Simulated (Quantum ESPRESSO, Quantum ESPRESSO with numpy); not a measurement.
**Carriers in NaF (Villiaumite)**

How do electrons and holes move in NaF (Villiaumite)? Find the band edges, their curvature and the transport coefficients against doping.

Main program and level: Quantum ESPRESSO 7.5; DFT PBEsol, scalar-relativistic, plane waves, PseudoDojo norm-conserving pseudopotentials.

Report form: the programs' logs are mostly left out.

## (1) Starting point

The structure is cubic, space group Fm-3m (No. 225). Conventional cell: a = 4.640 Å, b = 4.640 Å, c = 4.640 Å, α = 90.00°, β = 90.00°, γ = 90.00°. Nearest to Na lie 6 F at 2.32 Å. Nearest to F lie 6 Na at 2.32 Å. Farther neighbours and most contacts between anions are not listed.

## (2) A first look on a coarse mesh

A cheap first run: it tells metal from semiconductor and sets the mesh and the occupations of what follows.

Input file probe.in:

```
&CONTROL
  calculation = 'scf'
  prefix      = 'x'
  outdir      = './tmp'
  pseudo_dir  = './pseudo'
  tprnfor     = .true.
  tstress     = .true.
  verbosity   = 'high'
/
&SYSTEM
  ibrav       = 0
  nat         = 2
  ntyp        = 2
  ecutwfc     = 88.0
  occupations = 'smearing'
  smearing    = 'gaussian'
  degauss     = 0.01
/
&ELECTRONS
  conv_thr         = 1.0d-07
  mixing_beta      = 0.7
  electron_maxstep = 100
/
ATOMIC_SPECIES
 Na     22.9898  Na.upf
 F      18.9984  F.upf
CELL_PARAMETERS angstrom
     0.000000000    2.320000000    2.320000000
     2.320000000    0.000000000    2.320000000
     2.320000000    2.320000000    0.000000000
ATOMIC_POSITIONS crystal
 Na     0.000000000   0.000000000   0.000000000
 F      0.500000000   0.500000000   0.500000000
K_POINTS automatic
 6 6 6 0 0 0
```

Command:

```sh
OMP_NUM_THREADS=1 mpirun -n 4 pw.x -nk 4 -in probe.in > probe.out
```

Run time: 2.5 s. Hardware: 4 MPI ranks of Arm Neoverse V1, shared host; peak memory 0.08 GiB.

A gap read on the k-mesh alone can miss the band edges.

Numbers from this step:

| Quantity | Value |
| --- | --- |
| free energy | -1913.0832 eV |
| energy per atom | -956.5416 eV |
| volume per atom | 12.49 Å³ |
| pressure | -0.387 GPa |
| gap on the ground-state mesh | 6.180 eV |

The cell starts near rest (-0.4 GPa), and the mesh shows a gap of 6.18 eV.

## (3) Ground state

The self-consistent density of the unstrained cell, on which its band runs build.

scf.in, as its differences from probe.in of step 2:

```diff
@@ -7,3 +7,2 @@
   tstress     = .true.
-  verbosity   = 'high'
 /
@@ -14,8 +13,7 @@
   ecutwfc     = 88.0
-  occupations = 'smearing'
-  smearing    = 'gaussian'
-  degauss     = 0.01
+  occupations = 'fixed'
+  nbnd        = 10
 /
 &ELECTRONS
-  conv_thr         = 1.0d-07
+  conv_thr         = 1.0d-12
   mixing_beta      = 0.7
@@ -34,2 +32,2 @@
 K_POINTS automatic
- 6 6 6 0 0 0
+ 8 8 8 0 0 0
```

Command:

```sh
OMP_NUM_THREADS=1 mpirun -n 4 pw.x -nk 4 -in scf.in > scf.out
```

The job ended after 4.4 s (4 MPI ranks; peak memory 0.08 GiB).

Numbers from this step:

* pressure: -0.365 GPa

At this level the gap is 6.18 eV on the k-mesh of the self-consistent run, which can miss the band edges.

## (4) Band mesh and path

A mesh of 24×24×24 points at fixed density shows where the extrema lie and feeds the interpolation.

Input file nscf.in:

```
&CONTROL
  verbosity = 'high'
  calculation = 'nscf'
  prefix      = 'x'
  outdir      = './tmp'
  pseudo_dir  = './pseudo'
/
&SYSTEM
  nbnd = 16
  ibrav       = 0
  nat         = 2
  ntyp        = 2
  ecutwfc     = 88.0
  occupations = 'fixed'
/
&ELECTRONS
  diago_full_acc = .true.
  diago_thr_init = 1.0d-9
  conv_thr         = 1.0d-12
  mixing_beta      = 0.7
  electron_maxstep = 100
/
ATOMIC_SPECIES
 Na     22.9898  Na.upf
 F      18.9984  F.upf
CELL_PARAMETERS angstrom
     0.000000000    2.320000000    2.320000000
     2.320000000    0.000000000    2.320000000
     2.320000000    2.320000000    0.000000000
ATOMIC_POSITIONS crystal
 Na     0.000000000   0.000000000   0.000000000
 F      0.500000000   0.500000000   0.500000000
K_POINTS automatic
 24 24 24 0 0 0
```

Command:

```sh
OMP_NUM_THREADS=1 mpirun -n 4 pw.x -nk 4 -in nscf.in > nscf.out
```

The job ended after 29 s (4 MPI ranks; peak memory 0.08 GiB).

Numbers from this step:

* gap on the band mesh: 6.180 eV

## (5) Curvature at the band edges

Central differences along 13 directions give the curvature at each extremum. Two step lengths are used, which the caption names.

bands.in, as its differences from nscf.in of step 4:

```diff
@@ -2,3 +2,3 @@
   verbosity = 'high'
-  calculation = 'nscf'
+  calculation = 'bands'
   prefix      = 'x'
@@ -32,3 +32,12 @@
  F      0.500000000   0.500000000   0.500000000
-K_POINTS automatic
- 24 24 24 0 0 0
+K_POINTS crystal
+ 106
+   0.000000000  0.000000000  0.000000000 1
+   0.000000000  0.002953916  0.002953916 1
+   0.002953916  0.000000000  0.002953916 1
+   0.002953916  0.002953916  0.000000000 1
+   0.002088734  0.002088734  0.004177468 1
+  -0.002088734  0.002088734  0.000000000 1
+   0.002088734  0.004177468  0.002088734 1
+  -0.002088734  0.000000000  0.002088734 1
+      [... 98 more points cut here ...]
```

Command:

```sh
OMP_NUM_THREADS=1 mpirun -n 4 pw.x -nk 4 -in bands.in > bands.out
```

Run time: 8.8 s. Hardware: 4 MPI ranks; peak memory 0.09 GiB.

Numbers from this step:

| Item | Value |
| --- | --- |
| gap | 6.180 eV |
| least direct gap at the extrema | 6.180 eV |

Principal masses from central differences at 0.008 and 0.03 1/Å; none where several bands meet, where no mass tensor could be fitted or where the gap at the point is too small for a parabola; 0.04 and 0.08 1/Å away from Γ, extrapolated to zero step, since the plane-wave count jumps with k. Band extrema:

```csv
band,point,k1,k2,k3,valleys in the zone,degeneracy,E - E_VBM (eV),direct gap there (eV),m1 (m_e),m2 (m_e),m3 (m_e),DOS mass of one valley (m_e),conductivity mass (m_e),non-parabolicity (1/eV)
conduction,Γ,0,0,0,1,1,6.18,6.18,0.56,0.56,0.56,0.56,0.56,-
valence,Γ,0,0,0,1,3,0,6.18,-,-,-,-,-,-
```

Cartesian directions of the cell. Directional masses, by row:

```csv
band,point,branch from the edge,offset from the edge (eV),m along 100 (m_e),m along 010 (m_e),m along 001 (m_e),m along 110 (m_e),m along 101 (m_e),m along 011 (m_e),m along 111 (m_e)
conduction,Γ,1,0,0.56,0.56,0.56,0.56,0.56,0.56,0.56
valence,Γ,1,0,6.26,6.26,6.26,9.71,9.71,9.71,8.21
valence,Γ,2,0,6.26,6.26,6.26,6.26,6.26,6.26,8.21
valence,Γ,3,0,1.06,1.06,1.06,1,1,1,0.982
```

Band alignment, in eV, zero at the valence-band maximum:

```csv
,energy (eV)
conduction Γ,6.18
valence Γ,0.00
valence Γ,0.00
valence Γ,0.00
```

The refined gap is 6.180 eV, within a few meV of the value on the ground-state mesh. The valence top is threefold here, which spin–orbit coupling would split.

## (6) Boltzmann transport at constant relaxation time

The bands are interpolated by star functions and summed on a fine mesh. With rigid bands and one relaxation time τ, the Seebeck coefficient is free of τ and the conductivities scale with it.

This step: DFT PBEsol, scalar-relativistic, plane waves, PseudoDojo norm-conserving pseudopotentials (Quantum ESPRESSO with numpy post-processing).

Numbers from this step:

- hole density-of-states mass at 300 K: 12.9 m_e, all valleys
- electron density-of-states mass at 300 K: 0.557 m_e, all valleys; rough where light
- gap used: 6.180 eV

Rigid bands, constant relaxation time; rows that the mesh does not resolve are left out; x, y and z agree. Transport, by row, the first 40 of 48 rows:

```csv
T (K),"doping (cm^-3, + holes)",mu - E_VBM (eV),S x (uV/K),sigma/tau x (1/(Ω m s)),kappa_e/tau x (W/(m K s)),S² sigma/tau x (W/(m K² s)),"R_H, B along z (cm³/C)",Lorenz number (1e-8 V²/K²),conductivity mass (m_e),minority/majority carriers,mean S with tau ~ 1/DOS (uV/K)
300,-1.00e21,6.784,-17.8,4.36e19,3.17e14,1.38e10,-0.00624,2.43,0.647,1.30e-114,-8.5
300,-3.00e20,6.46,-38.3,1.40e19,1.00e14,2.06e10,-0.0208,2.38,0.602,1.20e-108,-22
300,-1.00e20,6.313,-76.4,4.86e18,3.23e13,2.84e10,-0.0624,2.22,0.58,1.00e-105,-52.8
300,-3.00e19,6.232,-148,1.46e18,8.88e12,3.20e10,-0.208,2.03,0.579,7.90e-104,-112.5
300,-1.00e19,6.188,-229.7,4.87e17,2.84e12,2.57e10,-0.625,1.94,0.578,1.30e-102,-186.2
300,-3.00e18,6.151,-328.1,1.47e17,8.36e11,1.58e10,-2.08,1.9,0.577,1.80e-101,-280.9
300,-1.00e18,6.12,-421.1,4.89e16,2.77e11,8.67e9,-6.25,1.89,0.576,1.80e-100,-372.8
300,-1.00e17,6.06,-618.8,4.90e15,2.76e10,1.87e9,-62.5,1.88,0.576,1.80e-98,-569.9
300,1.00e17,0.2419,1022,4.18e14,2.33e9,4.36e8,97.8,1.86,6.75,1.80e-98,966.6
300,1.00e18,0.1823,823.6,4.18e15,2.33e10,2.83e9,9.78,1.86,6.75,1.80e-100,768.2
300,3.00e18,0.1539,728.9,1.25e16,7.00e10,6.66e9,3.26,1.86,6.75,2.00e-101,673.5
300,1.00e19,0.1227,625.2,4.18e16,2.34e11,1.63e10,0.978,1.86,6.75,1.80e-102,569.9
300,3.00e19,0.0942,530.7,1.25e17,7.01e11,3.53e10,0.326,1.87,6.75,2.00e-103,475.4
300,1.00e20,0.0625,427.5,4.17e17,2.34e12,7.62e10,0.0978,1.87,6.76,1.80e-104,372.5
300,3.00e20,0.0327,334.4,1.25e18,7.05e12,1.40e11,0.0326,1.88,6.78,1.80e-105,280
300,1.00e21,-0.0036,235.9,4.12e18,2.38e13,2.29e11,0.00973,1.93,6.84,1.40e-106,183.3
600,-1.00e21,6.78,-35.5,4.34e19,6.21e14,5.49e10,-0.00624,2.38,0.649,4.20e-57,-19
600,-3.00e20,6.452,-74.5,1.40e19,1.88e14,7.75e10,-0.0208,2.24,0.605,7.90e-54,-48
600,-1.00e20,6.298,-135.7,4.80e18,5.87e13,8.83e10,-0.0624,2.04,0.587,4.70e-52,-100.9
600,-3.00e19,6.197,-224.8,1.45e18,1.66e13,7.33e10,-0.208,1.91,0.583,1.10e-50,-183.3
600,-1.00e19,6.129,-314.8,4.84e17,5.41e12,4.80e10,-0.624,1.86,0.582,1.20e-49,-270.1
600,-3.00e18,6.062,-416.8,1.45e17,1.61e12,2.53e10,-2.08,1.85,0.582,1.50e-48,-370.9
600,-1.00e18,6.004,-511,4.85e16,5.35e11,1.27e10,-6.25,1.84,0.581,1.40e-47,-464.6
600,-1.00e17,5.885,-709.2,4.85e15,5.35e10,2.44e9,-62.5,1.84,0.581,1.40e-45,-662.6
600,1.00e17,0.5443,1122,3.67e14,3.93e9,4.62e8,98.6,1.78,7.68,1.40e-45,1056
600,1.00e18,0.4252,923.3,3.67e15,3.93e10,3.13e9,9.86,1.78,7.68,1.40e-47,857.6
600,3.00e18,0.3684,828.6,1.10e16,1.18e11,7.56e9,3.29,1.78,7.68,1.50e-48,762.9
600,1.00e19,0.3061,724.9,3.67e16,3.93e11,1.93e10,0.986,1.79,7.68,1.40e-49,659.2
600,3.00e19,0.2492,630.3,1.10e17,1.18e12,4.37e10,0.329,1.79,7.68,1.50e-50,564.6
600,1.00e20,0.1867,526.8,3.66e17,3.93e12,1.02e11,0.0986,1.79,7.69,1.40e-51,461.1
600,3.00e20,0.129,432.7,1.10e18,1.18e13,2.05e11,0.0329,1.79,7.71,1.50e-52,367.1
600,1.00e21,0.0638,330.9,3.63e18,3.92e13,3.97e11,0.00985,1.8,7.77,1.30e-53,265.7
900,-1.00e21,6.774,-52.9,4.32e19,9.02e14,1.21e11,-0.00625,2.32,0.652,9.10e-38,-29.9
900,-3.00e20,6.439,-106.3,1.38e19,2.65e14,1.57e11,-0.0208,2.12,0.61,2.30e-35,-73.1
900,-1.00e20,6.27,-179.1,4.73e18,8.35e13,1.52e11,-0.0624,1.96,0.595,6.00e-34,-138.8
900,-3.00e19,6.145,-274.1,1.43e18,2.42e13,1.08e11,-0.208,1.87,0.591,1.00e-32,-229.7
900,-1.00e19,6.051,-366.1,4.78e17,7.95e12,6.41e10,-0.625,1.85,0.589,1.00e-31,-320.2
900,-3.00e18,5.954,-468.9,1.44e17,2.37e12,3.16e10,-2.08,1.84,0.589,1.20e-30,-422.4
900,-1.00e18,5.868,-563.3,4.79e16,7.90e11,1.52e10,-6.25,1.83,0.589,1.10e-29,-516.6
900,-1.00e17,5.689,-761.6,4.79e15,7.90e10,2.78e9,-62.5,1.83,0.589,1.10e-27,-714.8
```

Mean of the diagonal. Table of Seebeck coefficient by p-type doping:

```csv
p-type doping (cm^-3),300 K (μV/K),600 K (μV/K),900 K (μV/K)
1.0e17,1022,1122,1178
1.0e18,824,923,980
3.0e18,729,829,885
1.0e19,625,725,781
3.0e19,531,630,687
1.0e20,428,527,583
3.0e20,334,433,488
1.0e21,236,331,386
```

The density of states has structure finer than the step of the table below, so its rows give means over 0.25 eV, whole bins alone (the curve runs from -1.5 to 7.66 eV). Peaks (eV: height): -1.180: 8.26, -0.300: 10.6.

Table of density of states by energy, zero at the valence-band maximum; means over each step:

```csv
energy (eV),density of states (states/eV/cell)
-1.25,4.39
-1.00,2.12
-0.75,2.31
-0.50,5.27
-0.25,8.03
0.00,1.05
0.25,0
0.50,0
0.75,0
1.00,0
1.25,0
1.50,0
1.75,0
2.00,0
2.25,0
2.50,0
2.75,0
3.00,0
3.25,0
3.50,0
3.75,0
4.00,0
4.25,0
4.50,0
4.75,0
5.00,0
5.25,0
5.50,0
5.75,0
6.00,0
6.25,0.0171
6.50,0.0440
6.75,0.0641
7.00,0.0819
7.25,0.0999
7.50,0.119
```

Settings: bands on 24×24×24 points, 2526 star functions (5 a point), sums on 120×120×120; no shift of the gap.

The thermal density-of-states mass of electrons, 0.56 mₑ, agrees with 0.56 mₑ from the curvature and the valley count.

## (7) What came out

```
gap                                                      : 6.180 eV, direct
valence-band maximum                                     : Γ
conduction-band minimum                                  : Γ
electron masses (mₑ)                                     : 0.56, 0.56, 0.56
hole masses along [100], from the top branch down (mₑ)   : 6.26, 6.26, 1.06
hole masses along [111], from the top branch down (mₑ)   : 8.21, 8.21, 0.982
Seebeck coefficient at 300 K, n-type 1e19 cm⁻³ (x, y, z) : -230, -230, -230 µV/K
Seebeck coefficient at 300 K, p-type 1e19 cm⁻³ (x, y, z) : 625, 625, 625 µV/K
```

**Reading.** NaF (Villiaumite) has a direct gap of 6.18 eV at this level, from Γ to Γ, with conductivity masses of 0.56 mₑ (from the curvature) for electrons and 6.8 mₑ (thermal average) for holes. The conduction valley is nearly isotropic. The valence top is 3-fold degenerate, so holes have several branches whose masses depend on direction. At 1e20 cm⁻³ and 300 K the power factor over τ is larger for holes, by a factor of 2.7; equal relaxation times are assumed, which favours heavy bands. Between 1e17 and 1e18 cm⁻³ the Seebeck coefficient of holes falls by 198 µV/K, the (k/e) ln 10 = 198 µV/K a decade of a non-degenerate gas. Holes this heavy tend to trap themselves as small polarons, for which band transport fails. Holes in wide-gap halides tend to trap themselves and hop, and such crystals are hard to dope, so the p-type rows are formal. Semilocal functionals usually give gaps that are too small, and light masses that are too light along with them. Without spin–orbit coupling the valence top is threefold; the coupling would split off one band and change the heavy-hole masses.

[Launcher and loader lines and one remark on files are left out of these logs.]

[Logs are printed without paths, hosts, clocks, repeated set-up lines and the standing remarks that a program may print on its own settings, such as how far it seeks lower states.]

[Hosts, paths, dates, database ids (printed as entryN), source tags and the programs' standing remarks are cut or masked in the printed files.]
